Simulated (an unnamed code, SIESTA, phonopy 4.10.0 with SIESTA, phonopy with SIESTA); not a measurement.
# C (Diamond): converging finite-displacement phonons, part 2 of 2

Which setting is enough for the force constants of C (Diamond)?

unnamed code; DFT LDA, scalar-relativistic, plane waves, PAW (first level; the others are named where they enter).

So far, highest optical zone-centre mode (no LO-TO term) (cm⁻¹): step 6 (linear response in the unnamed code, LDA) 1323; step 8 (force constants by phonopy, energy shift 0.001 Ry) 1369; step 11 (force constants by phonopy, energy shift 0.005 Ry) 1375; step 14 (from forces to phonons, energy shift 0.01 Ry) 1375; step 17 (force constants by phonopy, energy shift 0.02 Ry) 1363.

### 19. Displaced cells, energy shift 0.05 Ry

forces.py

```python
import os
import numpy as np
from ase.io import read, write
from ase.units import Rydberg
from ase.calculators.siesta import Siesta
from ase.calculators.siesta.parameters import Species
from glob import glob

def calculator(label):
    return Siesta(label='siesta', directory=label, command='mpirun -n 2 siesta < PREFIX.fdf > PREFIX.out', xc='PW92', basis_set='DZP',
                  energy_shift=0.05 * Rydberg, mesh_cutoff=800 * Rydberg, spin='non-polarized', pseudo_path=os.path.abspath('pseudo'), symlink_pseudos=True,
                  species=[Species(symbol=e, basis_set='DZP', pseudopotential=e + '.psml') for e in ['C']],
                  fdf_arguments={'kgrid.MonkhorstPack': ['12 0 0 0.0', '0 12 0 0.0', '0 0 12 0.0'], 'SCF.DM.Tolerance': 1e-6, 'MaxSCFIterations': 200, 'SCF.MustConverge': True,
                                 'ElectronicTemperature': '0.01 eV', 'SCF.Mixer.Weight': 0.2, 'SCF.Mixer.History': 8, 'Diag.ParallelOverK': True,
                                 'Grid.CellSampling': ['0.5 0.5 0.0', '0.5 0.0 0.5', '0.0 0.5 0.5']})

forces = []
for name in sorted(glob('POSCAR-*')):
    atoms = read(name, format='vasp')
    atoms.calc = calculator(name.replace('POSCAR', 'disp'))
    forces.append(atoms.get_forces())
    print(name, 'energy', round(atoms.get_potential_energy(), 6), 'eV  largest force', round(float(abs(forces[-1]).max()), 5), 'eV/A', flush=True)
np.save('forces.npy', np.array(forces))
```

POSCAR

```
C 
 1.0000000000000000
    -1.7658712171871818    0.0000000000000000    1.7658712171871818
     0.0000000000000000    1.7658712171871818    1.7658712171871818
    -1.7658712171871818    1.7658712171871818   -0.0000000000000000
 C  
   2
Direct
  0.5000000000000000  0.5000000000000000  0.5000000000000000
  0.2500000000000000  0.2500000000000000  0.2500000000000000
```

displace.py

```python
import phonopy
from phonopy.interface.calculator import read_crystal_structure, write_supercells_with_displacements

cell, info = read_crystal_structure('POSCAR', interface_mode='vasp')
ph = phonopy.Phonopy(cell, supercell_matrix=[1, 1, 1], primitive_matrix='P')
ph.generate_displacements(distance=0.02)
write_supercells_with_displacements('vasp', ph.supercell, ph.supercells_with_displacements)
ph.save('phonopy_disp.yaml')
print(len(ph.supercells_with_displacements), 'displaced supercells of', len(ph.supercell), 'atoms')
```

The run is started by

```console
> python displace.py
> python forces.py
```

The largest force component is 0.56 eV/Å.

### 20. Force constants by phonopy, energy shift 0.05 Ry

phonons.py

```python
import numpy as np
import phonopy

ph = phonopy.load('phonopy_disp.yaml', produce_fc=False, is_nac=False)
f = np.load('forces.npy')
ph.forces = f - f.mean(axis=1, keepdims=True)
ph.produce_force_constants()
ph.symmetrize_force_constants()
ph.run_qpoints([[0, 0, 0]])
print('THz', np.round(ph.qpoints.frequencies[0], 3))
ph.set_irreps([0, 0, 0], degeneracy_tolerance=0.05)
ph.show_irreps()
```

The run is started by

```console
> python phonons.py
```

The highest optical mode goes from 1323 cm⁻¹ in the first run to 1341 cm⁻¹ in the same cell.

### 21. The two compared: unnamed-code LDA and SIESTA LDA DZP, shift 0.05 Ry

Worked out from the results:

* root-mean-square difference: 17.5 cm⁻¹
* largest difference: 17.5 cm⁻¹

Optical modes, paired by symmetry label. Frequencies side by side, by row:

| q (reciprocal lattice) | mode | unnamed-code LDA (cm⁻¹) | SIESTA LDA DZP, shift 0.05 Ry (cm⁻¹) |
| --- | --- | --- | --- |
| 0 0 0 | 4 | 1323 | 1341 |
| 0 0 0 | 5 | 1323 | 1341 |
| 0 0 0 | 6 | 1323 | 1341 |

The largest difference on the solved modes is 17.5 cm⁻¹, 1.3 % of the first level's highest frequency, on a mode that goes from 1323 to 1341 cm⁻¹.

### 22. The ladder

Results and cost are set side by side.

Optical modes at the zone centre, no LO-TO term. Levels:

| level | volume (Å³/atom) | highest (cm⁻¹) | median (cm⁻¹) | lowest optical (cm⁻¹) | imaginary modes | CPU time (s) |
| --- | --- | --- | --- | --- | --- | --- |
| unnamed-code LDA | 5.507 | 1323 | 1323 | 1323 | 0 | 45.4 |
| SIESTA LDA DZP, shift 0.001 Ry | 5.507 | 1369 | 1369 | 1369 | 0 | – |
| SIESTA LDA DZP, shift 0.005 Ry | 5.507 | 1375 | 1375 | 1375 | 0 | – |
| SIESTA LDA DZP, shift 0.01 Ry | 5.507 | 1375 | 1375 | 1375 | 0 | – |
| SIESTA LDA DZP, shift 0.02 Ry | 5.507 | 1363 | 1363 | 1363 | 0 | – |
| SIESTA LDA DZP, shift 0.05 Ry | 5.507 | 1341 | 1341 | 1341 | 0 | – |

The highest mode spans 1323.4 to 1375.1 cm⁻¹ over the rows.

### 23. What came out

```
space group after relaxation                                    : Fd-3m
volume per atom                                                 : 5.51 Å³
gap on the k-mesh                                               : 4.20 eV
highest and lowest optical mode, unnamed-code LDA                     : 1323 and 1323 cm⁻¹
highest and lowest optical mode, SIESTA LDA DZP, shift 0.001 Ry : 1369 and 1369 cm⁻¹
highest and lowest optical mode, SIESTA LDA DZP, shift 0.005 Ry : 1375 and 1375 cm⁻¹
highest and lowest optical mode, SIESTA LDA DZP, shift 0.01 Ry  : 1375 and 1375 cm⁻¹
highest and lowest optical mode, SIESTA LDA DZP, shift 0.02 Ry  : 1363 and 1363 cm⁻¹
highest and lowest optical mode, SIESTA LDA DZP, shift 0.05 Ry  : 1341 and 1341 cm⁻¹
highest optical zone-centre mode (no LO-TO term) (first level)  : 1323 cm⁻¹
```

Beside shift 0.001 Ry, shift 0.005 Ry, shift 0.01 Ry and shift 0.02 Ry hold all modes within the tolerance of 13 cm⁻¹, while shift 0.05 Ry moves one by 28.5 cm⁻¹. Against the linear-response reference shift 0.001 Ry misses by 3.5 % of its highest frequency (root mean square), an offset that the series doesn't resolve (program, basis, potentials); shift 0.05 Ry comes nearer, at 1.3 %. With unnamed-code LDA the optical modes of C (Diamond) at the zone centre lie at 1323 cm⁻¹, so it is stable at Γ. No row of the table has an imaginary mode at the zone centre; other wavevectors were not solved. All members share one cell. These are harmonic frequencies at zero temperature: anharmonic shifts and linewidths and thermal expansion are left out.

Computed beside measured:

| quantity | measured | LDA |
| --- | --- | --- |
| lattice constant a (Å) | 3.5669 | 3.532 (-1.0 %) |
| Raman mode, first-order Raman line of … (cm⁻¹) | 1332.6 | 1323 (-0.7 %) |

Measured values from arxiv:1902.02958 (2019) and pmc:6915693 (2019).

How well it matches: The lattice constant a is off by -1.0 %: fair agreement. The Raman mode is off by -0.7 %: good agreement. The grades are ours: good and fair within 0.7 and 1.5 % for the lattice constant a and 3 and 7 % for the Raman mode. 1 further measured lines are left out: they lack a usable label, or no computed mode of their label or degeneracy could be paired (by label, or within 15 % without labels). For lattice constants and Raman mode the calculation has a static lattice, without zero-point motion or thermal expansion (measured at up to 300 K).

[Host names and launcher messages were left out of these logs when they were recorded.]

[Logs are printed without paths, hosts, clocks, repeated set-up lines and the standing remarks that a program may print on its own settings, such as how far it seeks lower states.]

[Hosts, paths, dates, database ids (printed as entryN), source tags and the programs' standing remarks are cut or masked in the printed files.]
